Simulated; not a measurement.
# HfFe2: parallel and opposed starts

Wanted: the moments of HfFe2 and the energy of each order that was tried.

Method: PBEsol; plane-wave spin-polarised DFT, collinear, default PAW files, self-consistent single point.

In doubt: warnings of the run leave room for a lower electronic state (step 3), so energies may not be the lowest and differences between runs may mislead.

### Step 1. Starting point

It takes space group Fd-3m (No. 227, cubic). Conventional cell: a = 7.019 Å, b = 7.019 Å, c = 7.019 Å, α = 90.00°, β = 90.00°, γ = 90.00°. Nearest to Hf lie 12 Fe at 2.91 Å and 4 Hf at 3.04 Å. Nearest to Fe lie 6 Fe at 2.48 Å and 6 Hf at 2.91 Å. Farther neighbours are not listed.

### Step 2. Start 1: ferro ++++

The first start has every moment pointing the same way.

Input file input.yaml:

```yaml
crystal:
  lattice:
    - [0.0, 3.5094110493, 3.5094110493]
    - [3.5094110493, 0.0, 3.5094110493]
    - [3.5094110493, 3.5094110493, 0.0]
  atoms:
    - { symbol: Hf, position: [0.0, 0.0, 0.0] }
    - { symbol: Hf, position: [0.25, 0.25, 0.25] }
    - { symbol: Fe, position: [0.625, 0.625, 0.625], spin: 2.8 }
    - { symbol: Fe, position: [0.125, 0.625, 0.625], spin: 2.8 }
    - { symbol: Fe, position: [0.625, 0.125, 0.625], spin: 2.8 }
    - { symbol: Fe, position: [0.625, 0.625, 0.125], spin: 2.8 }
magnetization:
  spin_polarized: true
kpoints:
  mp_grid: { grid: [10, 10, 10] }
hamiltonian:
  xc: pbesol
scf:
  occupations: { method: fermi_dirac, width: 0.1 }
  lower_state_search: "off"
checkpoint:
  write: ground.run
  compress: false
  write_wavefunctions: false
  write_every: 100000
```

Run with:

```
> dft run input.yaml --threads 4 --pin off --max-ram 8192MiB --backend cpu --events-out ev --progress --plain --runs-dir out
```

Numbers of over 12 decimals in the logs are rounded to 6 here.

The program printed:

```text
Engine: dft, aarch64-unknown-linux-gnu
Pseudopotentials: kind: paw
Pseudopotential: Hf, paw, valence charge 26, recommended cutoff 420 eV (normal), Hf.paw
Pseudopotential: Fe, paw, valence charge 16, recommended cutoff 420 eV (normal), Fe.paw
Functional definition: PBEsol
  exchange = pbesol_x
  correlation = pbesol_c
Crystal: 6 atoms, lattice volume = 86.444 Å³
Basis set: ecut = 420 eV, 1687 PW (Γ)
Bands: 77, of which v1, the nominal top of the filled ones, is band 58 counted from 1 (57 counted from 0)
Symmetry: 48 space group operations
Space group: Fd-3m (ITA 227), of the structure as read, at distance tolerance 4.4e-5 Å
Magnetic group: BNS 227.128 (UNI 1630), of the structure as read, at distance tolerance 4.4e-5 Å
k-points: 47 of 1000
Non-local potential: Hf, projectors of the file, l = 0: 3, l = 1: 2, l = 2: 2, l = 3: 3
Non-local potential: Fe, projectors of the file, l = 0: 3, l = 1: 2, l = 2: 3, l = 3: 1
PAW form: soft (Blöchl's): semilocal exchange-correlation on the pseudo side does not see the compensation charge
PAW frozen core: Hf, regenerated for the run's functional, and the local potential with it (the file was generated under x = pbe(κ = 0.804, μ = 0.219515), c = pbe(β = 0.066725))
PAW frozen core: Fe, regenerated for the run's functional, and the local potential with it (the file was generated under x = pbe(κ = 0.804, μ = 0.219515), c = pbe(β = 0.066725))
PAW one-centre angular grid: Hf, 590 points (default); XC on 64 Gauss nodes
PAW one-centre angular grid: Fe, 590 points (default); XC on 64 Gauss nodes
Initial density: superposition of atomic densities (chi_scale 0.1, normalization cell)
Starting moments: Σ|m| = 11.2 μB on 4 of 6 sites
Initial wavefunctions: pseudopotential atomic-orbital guess
Functional: x = pbesol(κ = 0.804, μ = 0.123457), c = pbesol(β = 0.046)
SCF iter   1: F=—  HF=-48995.023560 eV  |F-HF|=—  |Δ(HF+E_count)|=         —  Δρ=6.50e-2 (↑5.86e-2 ↓6.50e-2)  dr2=1.03e1  dr2_m=2.31e0  M=7.091 μB ∫|m|=8.540 μB  β_m=0.30  ethr=3.10e-3  ⟨swp⟩=5.0  Hψ=21464  notcnv=0  defer=201
preconditioner: auto → Kerker (q_TF=auto, 2.865 Å⁻¹)  [metal: Δε(μ)=0.014 eV  Ē_g=13.336 eV  σ=0.100 eV  W_gap=0.03  n_scr=26 (ndim 8)  ℏωp=35.7 eV  f_vac=0.000  D(μ)=3.32/eV (n_scr^D=26)]
spin=Collinear: Kerker preconditioning applied to the charge; magnetization (m = ρ↑ − ρ↓) channel mixes plain (no charge-response kernel on spin).
SCF iter   2: F=—  HF=-48994.421270 eV  |F-HF|=—  |Δ(HF+E_count)|=   6.02e-1  Δρ=5.84e-2 (↑5.84e-2 ↓3.37e-2)  dr2=4.29e0  dr2_m=1.20e0  M=7.010 μB ∫|m|=8.665 μB  β_m=0.30  ethr=3.10e-3  ⟨swp⟩=2.0  Hψ=9447  notcnv=0  defer=421
SCF iter   3: F=—  HF=-48993.677431 eV  |F-HF|=—  |Δ(HF+E_count)|=   7.44e-1  Δρ=3.18e-2 (↑2.62e-2 ↓3.18e-2)  dr2=1.92e0  dr2_m=5.37e-1  M=6.879 μB ∫|m|=8.757 μB  β_m=0.30  ethr=3.10e-3  ⟨swp⟩=2.1  Hψ=9908  notcnv=0  defer=421
SCF iter   4: F=—  HF=-48993.413501 eV  |F-HF|=—  |Δ(HF+E_count)|=   2.64e-1  Δρ=1.91e-2 (↑1.91e-2 ↓1.43e-2)  dr2=1.47e-1  dr2_m=2.03e-1  M=6.914 μB ∫|m|=8.975 μB  β_m=0.30  ethr=1.65e-3  ⟨swp⟩=2.3  Hψ=9687  notcnv=0  defer=375
SCF iter   5: F=—  HF=-48993.484521 eV  |F-HF|=—  |Δ(HF+E_count)|=   7.10e-2  Δρ=1.49e-2 (↑1.17e-2 ↓1.49e-2)  dr2=3.46e-2  dr2_m=1.35e-1  M=6.767 μB ∫|m|=8.915 μB  β_m=0.30  ethr=1.26e-4  ⟨swp⟩=2.0  Hψ=11401  notcnv=0  defer=375
SCF iter   6: F=—  HF=-48993.530363 eV  |F-HF|=—  |Δ(HF+E_count)|=   4.58e-2  Δρ=1.07e-2 (↑9.54e-3 ↓1.07e-2)  dr2=3.52e-3  dr2_m=7.97e-2  M=6.697 μB ∫|m|=8.916 μB  β_m=0.30  ethr=2.98e-5  ⟨swp⟩=2.0  Hψ=13347  notcnv=0  defer=375
SCF iter   7: F=—  HF=-48993.548296 eV  |F-HF|=—  |Δ(HF+E_count)|=   1.79e-2  Δρ=9.02e-3 (↑7.20e-3 ↓9.02e-3)  dr2=9.81e-3  dr2_m=5.09e-2  M=6.626 μB ∫|m|=8.896 μB  β_m=0.30  ethr=3.03e-6  ⟨swp⟩=2.0  Hψ=9839  notcnv=0  defer=375
SCF iter   8: F=—  HF=-48993.561553 eV  |F-HF|=—  |Δ(HF+E_count)|=   1.33e-2  Δρ=6.84e-3 (↑6.84e-3 ↓5.88e-3)  dr2=2.25e-3  dr2_m=3.10e-2  M=6.584 μB ∫|m|=8.892 μB  β_m=0.30  ethr=3.03e-6  ⟨swp⟩=2.9  Hψ=12984  notcnv=0  defer=375
SCF iter   9: F=—  HF=-48993.565163 eV  |F-HF|=—  |Δ(HF+E_count)|=   3.61e-3  Δρ=5.12e-3 (↑4.91e-3 ↓5.12e-3)  dr2=3.14e-4  dr2_m=1.99e-2  M=6.539 μB ∫|m|=8.878 μB  β_m=0.30  ethr=1.94e-6  ⟨swp⟩=2.7  Hψ=13317  notcnv=0  defer=375
Mixer restart at iter 9: flushing history
spin-set hold released at iteration 9 (site moments contracting): the magnetisation degrees of freedom join the quasi-Newton model from the next iteration; the mixer history was flushed
SCF iter  10: F=—  HF=-48993.569276 eV  |F-HF|=—  |Δ(HF+E_count)|=   4.11e-3  Δρ=4.09e-3 (↑4.09e-3 ↓3.99e-3)  dr2=1.11e-4  dr2_m=1.29e-2  M=6.507 μB ∫|m|=8.867 μB  β_m=0.56  ethr=2.71e-7  ⟨swp⟩=2.5  Hψ=11086  notcnv=0  defer=375
SCF iter  11: F=—  HF=-48993.576095 eV  |F-HF|=—  |Δ(HF+E_count)|=   6.82e-3  Δρ=2.11e-3 (↑5.83e-4 ↓2.11e-3)  dr2=6.45e-3  dr2_m=5.69e-4  M=6.393 μB ∫|m|=8.818 μB  β_m=0.48  ethr=9.56e-8  ⟨swp⟩=2.7  Hψ=13235  notcnv=0  defer=375
SCF iter  12: F=—  HF=-48993.575598 eV  |F-HF|=—  |Δ(HF+E_count)|=   4.97e-4  Δρ=4.41e-4 (↑4.41e-4 ↓2.96e-4)  dr2=3.91e-5  dr2_m=9.63e-5  M=6.376 μB ∫|m|=8.809 μB  β_m=0.74  ethr=9.56e-8  ⟨swp⟩=2.1  Hψ=12667  notcnv=0  defer=375
SCF iter  13: F=—  HF=-48993.575685 eV  |F-HF|=—  |Δ(HF+E_count)|=   8.74e-5  Δρ=2.00e-4 (↑1.63e-4 ↓2.00e-4)  dr2=7.07e-6  dr2_m=2.55e-5  M=6.373 μB ∫|m|=8.795 μB  β_m=0.87  ethr=3.37e-8  ⟨swp⟩=2.0  Hψ=12383  notcnv=0  defer=375
SCF iter  14: F=—  HF=-48993.575720 eV  |F-HF|=—  |Δ(HF+E_count)|=   3.47e-5  Δρ=7.71e-5 (↑7.71e-5 ↓5.03e-5)  dr2=9.75e-7  dr2_m=3.04e-6  M=6.371 μB ∫|m|=8.781 μB  β_m=0.94  ethr=6.10e-9  ⟨swp⟩=2.0  Hψ=11473  notcnv=0  defer=375
SCF iter  15: F=—  HF=-48993.575723 eV  |F-HF|=—  |Δ(HF+E_count)|=   3.36e-6  Δρ=3.38e-5 (↑3.38e-5 ↓3.30e-5)  dr2=1.18e-6  dr2_m=5.74e-7  M=6.371 μB ∫|m|=8.777 μB  β_m=0.78  ethr=8.40e-10  ⟨swp⟩=3.0  Hψ=13773  notcnv=0  defer=375
SCF iter  16: F=—  HF=-48993.575722 eV  |F-HF|=—  |Δ(HF+E_count)|=   1.04e-6  Δρ=7.77e-6 (↑5.09e-6 ↓7.77e-6)  dr2=4.43e-8  dr2_m=1.92e-8  M=6.370 μB ∫|m|=8.774 μB  β_m=0.89  ethr=8.62e-11  ⟨swp⟩=2.6  Hψ=22076  notcnv=0
SCF iter  17: F=-48993.575722 eV  HF=-48993.575722 eV  |F-HF|=5.20e-9  |Δ(HF+E_count)|=   4.51e-8  Δρ=2.32e-6 (↑2.32e-6 ↓1.48e-6)  dr2=5.36e-9  dr2_m=1.74e-9  M=6.370 μB ∫|m|=8.773 μB  ethr=3.82e-11  ⟨swp⟩=3.0  Hψ=16822  notcnv=0
SCF 1 converged in 17 iterations: F = -48993.575722 eV  dr2 = 5.36e-9
  greatest PAW one-centre occupation: 1.001 electrons in one spin orbital (limit 2), on the Fe atom at site 3 (counted from 0), in its partial waves of l = 1
SCF converged after 17 iterations
Magnetization: 6.3704 μB (61.1852 up, 54.8148 down)
Absolute magnetization: 8.7774 μB (∫|ρ↑−ρ↓|, with the PAW one-centre terms)
Spin contamination: 0.5591 ħ² per cell (⟨S²⟩ above its minimum at these occupations)
Per-site moments (μB) at R_I (Å): [(-0.314317, 1.200313), (-0.314317, 1.200313), (1.876548, 1.023630), (1.876548, 1.023630), (1.876548, 1.023630), (1.876548, 1.023630)]
Free energy (F): -48993.575722 eV
Harris-Foulkes:  -48993.575722 eV  (|F-HF|=5.20e-9)
Internal energy: -48993.425720 eV  (E = F + TS)
E sigma→0 (E₀):  -48993.500721 eV
Entropy (-TS):   -0.150002 eV (-25.000 meV/atom)
Fermi energy:    19.901692 eV
--- Per-component energies (eV) ---
  E_band       = -679.124835
  E_kinetic    = 2253.061497
  E_local      = -17783.377382  (includes V_loc(G=0)·N_el)
  E_nonlocal   = -1606.453120
  E_hartree    = 7971.987967
  E_xc         = -1066.014711
  E_vxc        = -1140.330018  (∫ρ·V_xc dr)
  E_paw        = -18950.074740  (= ΣΔE_a)
  E_vpaw       = 1653.985046  (= ΣTr[D̂ρ^β])
  E_aug_tail   = 0.003276  (compensation charges beyond the density's cutoff)
  E_ewald      = -19815.777496
  E_core_change = 3.218990  (= ΣΔE_core)
  E_smearing   = -0.150002  (= −TS)
  E_closure    = -0.000000  (closes the sum)
  Σ components = -48993.575722   (vs F -48993.575722, Δ=0.00e0)
```

It took 17 s on 4 threads of Arm Neoverse V2, shared host; peak memory 0.74 GiB; 62 s of CPU time.

Site moment by atom:

| atom | site moment (μB) |
| --- | --- |
| Hf1 | -0.31 |
| Hf2 | -0.31 |
| Fe3 | 1.88 |
| Fe4 | 1.88 |
| Fe5 | 1.88 |
| Fe6 | 1.88 |

The run ends ferromagnetic, with moments up to 1.88 μB.

### Step 3. Run 2 (antiferro ++−−)

Now an order with opposed moments, at the same cutoff and smearing.

input.yaml, as its differences from that of step 2:

```diff
@@ -10,4 +10,4 @@
     - { symbol: Fe, position: [0.125, 0.625, 0.625], spin: 2.8 }
-    - { symbol: Fe, position: [0.625, 0.125, 0.625], spin: 2.8 }
-    - { symbol: Fe, position: [0.625, 0.625, 0.125], spin: 2.8 }
+    - { symbol: Fe, position: [0.625, 0.125, 0.625], spin: -2.8 }
+    - { symbol: Fe, position: [0.625, 0.625, 0.125], spin: -2.8 }
 magnetization:
```

The program printed:

```text
[...]
Crystal: 6 atoms, lattice volume = 86.444 Å³
Basis set: ecut = 420 eV, 1687 PW (Γ)
Bands: 77, of which v1, the nominal top of the filled ones, is band 58 counted from 1 (57 counted from 0)
Symmetry: 8 space group operations
[...]
k-points: 171 of 1000
[...]
Starting moments: Σ|m| = 11.2 μB on 4 of 6 sites
Starting magnetic order: altermagnet, d-wave, planar spin-momentum locking; spin-degenerate planes through Γ normal to [1 -1 1], [1 1 -1] of the run's lattice
[...]
SCF iter   1: F=—  HF=-48994.084590 eV  |F-HF|=—  |Δ(HF+E_count)|=         —  Δρ=8.01e-2 (↑8.01e-2 ↓8.01e-2)  dr2=9.56e0  dr2_m=4.37e0  M=0.000 μB ∫|m|=7.304 μB  β_m=0.30  ethr=3.10e-3  ⟨swp⟩=4.3  Hψ=78767  notcnv=0  defer=1124
[...]
SCF iter  29: F=-48993.002835 eV  HF=-48993.002835 eV  |F-HF|=1.28e-8  |Δ(HF+E_count)|=   1.40e-8  Δρ=3.14e-6 (↑2.79e-6 ↓3.14e-6)  dr2=1.33e-8  dr2_m=4.32e-9  M=0.001 μB ∫|m|=4.536 μB  ethr=1.48e-11  ⟨swp⟩=1.4  Hψ=65489  notcnv=0
The SCF converged. Along the directions that its mixing steps explored, a Ritz value of the dielectric operator 1 − χ₀K read negative at each of the last 4 readings (its real part and the size of its imaginary part sum to between -0.18 and -0.14).
SCF 1 converged in 29 iterations: F = -48993.002835 eV  dr2 = 1.33e-8
[...]
No search for a lower state was made along the close's negative reading: the deck asks for none (scf.lower_state_search: off) (following: asked_to_warn; scf.lower_state_search in the input reference).
SCF converged after 29 iterations
Magnetization: 0.0005 μB (58.0003 up, 57.9997 down)
Absolute magnetization: 4.5369 μB (∫|ρ↑−ρ↓|, with the PAW one-centre terms)
[...]
Per-site moments (μB) at R_I (Å): [(-1.7778313646514642e-5, 1.200313), (-1.7778313646411196e-5, 1.200313), (1.050408, 1.023630), (1.050408, 1.023630), (-1.050116, 1.023630), (-1.050116, 1.023630)]
Free energy (F): -48993.002835 eV
[...]
Internal energy: -48992.694261 eV  (E = F + TS)
E sigma→0 (E₀):  -48992.848548 eV
Entropy (-TS):   -0.308574 eV (-51.429 meV/atom)
Fermi energy:    19.829623 eV
[...]
```

Elapsed: 95 s, on 4 threads; peak memory 1.6 GiB; 6 min of CPU time.

Site moment by atom:

| atom | site moment (μB) |
| --- | --- |
| Hf1 | 0.00 |
| Hf2 | 0.00 |
| Fe3 | 1.05 |
| Fe4 | 1.05 |
| Fe5 | -1.05 |
| Fe6 | -1.05 |

The run ends antiferromagnetic, with moments up to 1.05 μB, 95.5 meV an atom above the first run in free energy.

### Step 4. Run 3 (antiferro q=(0,1/2,1/2) +−+−+−−+)

Wavevectors q are in fractions of the reciprocal vectors of the first cell as typed.

The cell is doubled to 12 atoms to hold this order.

input.yaml, the sections that differ from step 3:

```yaml
crystal:
  lattice:
    - [0.0, 3.5094110493, 3.5094110493]
    - [7.0188220986, 0.0, 7.0188220986]
    - [7.0188220986, 3.5094110493, 3.5094110493]
  atoms:
    - { symbol: Hf, position: [0.0, 0.0, 0.0] }
    - { symbol: Hf, position: [0.0, 0.5, 0.0] }
    - { symbol: Hf, position: [0.25, 0.0, 0.25] }
    - { symbol: Hf, position: [0.25, 0.5, 0.25] }
    - { symbol: Fe, position: [0.625, 0.0, 0.625], spin: 2.8 }
    - { symbol: Fe, position: [0.625, 0.5, 0.625], spin: -2.8 }
    - { symbol: Fe, position: [0.125, 0.0, 0.625], spin: 2.8 }
    - { symbol: Fe, position: [0.125, 0.5, 0.625], spin: -2.8 }
    - { symbol: Fe, position: [0.625, 0.75, 0.625], spin: 2.8 }
    - { symbol: Fe, position: [0.625, 0.25, 0.625], spin: -2.8 }
    - { symbol: Fe, position: [0.625, 0.25, 0.125], spin: -2.8 }
    - { symbol: Fe, position: [0.625, 0.75, 0.125], spin: 2.8 }
kpoints:
  mp_grid: { grid: [10, 5, 10] }
# magnetization, hamiltonian, scf, checkpoint: as in step 3
```

The program printed:

```text
[...]
Free energy (F): -97986.067938 eV
[...]
Internal energy: -97985.458554 eV  (E = F + TS)
E sigma→0 (E₀):  -97985.763246 eV
Entropy (-TS):   -0.609384 eV (-50.782 meV/atom)
Fermi energy:    19.846266 eV
[...]
[key lines of the parts left out:]
SCF converged after 28 iterations
Magnetization: 0.0000 μB (116.0000 up, 116.0000 down)
```

The job ended after 4 min (4 threads; peak memory 3.1 GiB; 16 min of CPU time).

Site moment by atom:

| atom | site moment (μB) |
| --- | --- |
| Hf1 | 0.02 |
| Hf2 | -0.02 |
| Hf3 | 0.02 |
| Hf4 | -0.02 |
| Fe5 | 1.48 |
| Fe6 | -1.48 |
| Fe7 | 1.48 |
| Fe8 | -1.48 |
| Fe9 | 1.08 |
| Fe10 | -1.08 |
| Fe11 | -1.08 |
| Fe12 | 1.08 |

The run ends antiferromagnetic, with moments up to 1.48 μB, 90.3 meV an atom above the first run in free energy.

### Step 5. Run 4 (antiferro q=(0,1/2,1/2) +−+−+−+−)

The density is converged from the given moments; the state reached depends on that start.

The cell is doubled to 12 atoms to hold this order.

input.yaml, as its differences from that of step 4:

```diff
@@ -16,4 +16,4 @@
     - { symbol: Fe, position: [0.625, 0.25, 0.625], spin: -2.8 }
-    - { symbol: Fe, position: [0.625, 0.25, 0.125], spin: -2.8 }
-    - { symbol: Fe, position: [0.625, 0.75, 0.125], spin: 2.8 }
+    - { symbol: Fe, position: [0.625, 0.25, 0.125], spin: 2.8 }
+    - { symbol: Fe, position: [0.625, 0.75, 0.125], spin: -2.8 }
 magnetization:
```

The program printed:

```text
[...]
Crystal: 12 atoms, lattice volume = 172.887 Å³
Basis set: ecut = 420 eV, 3379 PW (Γ), FFT grids on a1, a2−a3, −a1+a3
Bands: 153, of which v1, the nominal top of the filled ones, is band 116 counted from 1 (115 counted from 0)
[... 1 set-up line as in the run before ...]
[...]
k-points: 63 of 500 (time reversal used)
[...]
Free energy (F): -97986.280830 eV
[...]
Internal energy: -97985.727537 eV  (E = F + TS)
E sigma→0 (E₀):  -97986.004184 eV
Entropy (-TS):   -0.553292 eV (-46.108 meV/atom)
Fermi energy:    19.861672 eV
[...]
[key lines of the parts left out:]
SCF converged after 21 iterations
Magnetization: 0.0000 μB (116.0000 up, 116.0000 down)
```

Run time: 1.7 min. Hardware: 4 threads; peak memory 2.1 GiB.

The run ends antiferromagnetic, with moments up to 1.44 μB, 72.6 meV an atom above the first run in free energy.

### Step 6. Energies of the orders

Lowest of the starts tried; no proof of the ground state. Ranking, by row:

| typed order | final state | order kept | energy over the lowest (meV an atom) | energy (meV a magnetic atom) | largest moment (μB) | net moment (μB a cell) | atoms |
| --- | --- | --- | --- | --- | --- | --- | --- |
| ferro ++++ | ferromagnetic | yes | 0 | 0 | 1.877 | 6.37 | 6 |
| antiferro q=(0,1/2,1/2) +-+-+-+- | antiferromagnetic | yes | 72.55 | 108.8 | 1.442 | 0 | 12 |
| antiferro q=(0,1/2,1/2) +-+-+--+ | antiferromagnetic | yes | 90.29 | 135.4 | 1.481 | 0 | 12 |
| antiferro ++-- | antiferromagnetic | yes | 95.48 | 143.2 | 1.05 | 0.001 | 6 |

### Step 7. Check by the couplings

Couplings from a run on the lowest state (constrained moments), the nearest shells, then any above a tenth of the largest J:

| pair | distance (Å) | mean J (meV) | range within the shell (meV) |
| --- | --- | --- | --- |
| Fe–Fe | 2.48 | 22.1 | 0 |
| Fe–Fe | 4.30 | -0.831 | 0 |
| Fe–Fe | 4.96 | 1.60 | 5.9 |
| Fe–Fe | 5.55 | -0.0930 | 0 |
| Fe–Fe | 6.57 | 0.0286 | 0 |
| Fe–Fe | 7.02 | -0.463 | 0 |

With E = −Σ J e·e over ordered pairs, summed pair by pair out to 7.44 Å, the orders cost (meV a magnetic atom):

| typed order | self-consistent | from the couplings |
| --- | --- | --- |
| ferro ++++ | 0.0 | 0.0 |
| antiferro q=(0,1/2,1/2) +-+-+-+- | 108.8 | 101.0 |
| antiferro q=(0,1/2,1/2) +-+-+--+ | 135.4 | 147.9 |
| antiferro ++-- | 143.2 | 163.0 |

### Step 8. Results

| Property | Result |
| --- | --- |
| lowest state found | ferromagnetic (typed ferro ++++) |
| largest site moment in that state | 1.88 μB |
| net moment a cell in that state | 6.37 μB |
| next state | antiferromagnetic, 109 meV a magnetic atom higher |

Of the runs that finished, the ferromagnetic state from the start «ferro ++++» lies lowest, with moments up to 1.88 μB, 109 meV a magnetic atom below the next, an antiferromagnetic state. The couplings rank the orders as the self-consistent runs do; the largest miss is 19.8 meV, on an order at 143 meV.

To bear in mind: Only free energies at a smearing of 0.1 eV are compared; with states at the Fermi level the differences shift at zero width. Only 4 distinct collinear end states were compared; further patterns, canted and longer-period orders are not in the ranking. The cell is a computed entry of a database, at its computed volume; whether it is the phase that this substance takes at low temperature was not checked, so the results belong to this structure alone. The program's own search for lower states was off in the run that this rests on.

[Logs and program files are shortened in this print: banners, set-up blocks, solver, clock and traceback lines can be left out without a mark of their own.]

[Logs are printed without paths, hosts, clocks, repeated set-up lines and the standing remarks that a program may print on its own settings, such as how far it seeks lower states.]

[Hosts, paths, dates, database ids (printed as entryN), source tags and the programs' standing remarks are cut or masked in the printed files.]

[Where a cell is said to come from a database of computed structures, the database is the Materials Project.]
